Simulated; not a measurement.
Computed results, one entry a study.

## Mo (bcc) as a reference phase

Symmetry: Im-3m, No. 229, cubic system. Conventional cell: a = 3.130 Å, b = 3.130 Å, c = 3.130 Å, α = 90.00°, β = 90.00°, γ = 90.00°. Mo has 8 Mo at 2.71 Å nearest.

```xyz
1
Lattice="-1.5651 1.5651 1.5651 1.5651 -1.5651 1.5651 1.5651 1.5651 -1.5651" Properties=species:S:1:pos:R:3 pbc="T T T"
Mo    0.0000    0.0000    0.0000
```

```yaml
method: plane-wave PAW DFT, PBEsol; relaxation of a reference phase for chemical potentials; PAW set soft_1
program: unnamed code
settings: cutoff 420 eV, 17×17×17 k-mesh, smearing width 0.05 eV, PAW set soft 1
cost: 1 run, 4.8 s in all on 2 threads of Arm Neoverse V2, shared host (the runs of this entry)
volume_per_atom_start_and_end: 15.59 and 15.34 Å³
cell_vectors_at_the_end_lengths: 2.711, 2.711, 2.711 Å
```

The cell shrank by 1.6 % in volume. The energy per atom is on the program's own zero and has a meaning only in differences between runs alike.

[Logs are printed without paths, hosts, clocks, repeated set-up lines and the standing remarks that a program may print on its own settings, such as how far it seeks lower states.]

[Hosts, paths, dates, database ids (printed as entryN), source tags and the programs' standing remarks are cut or masked in the printed files.]
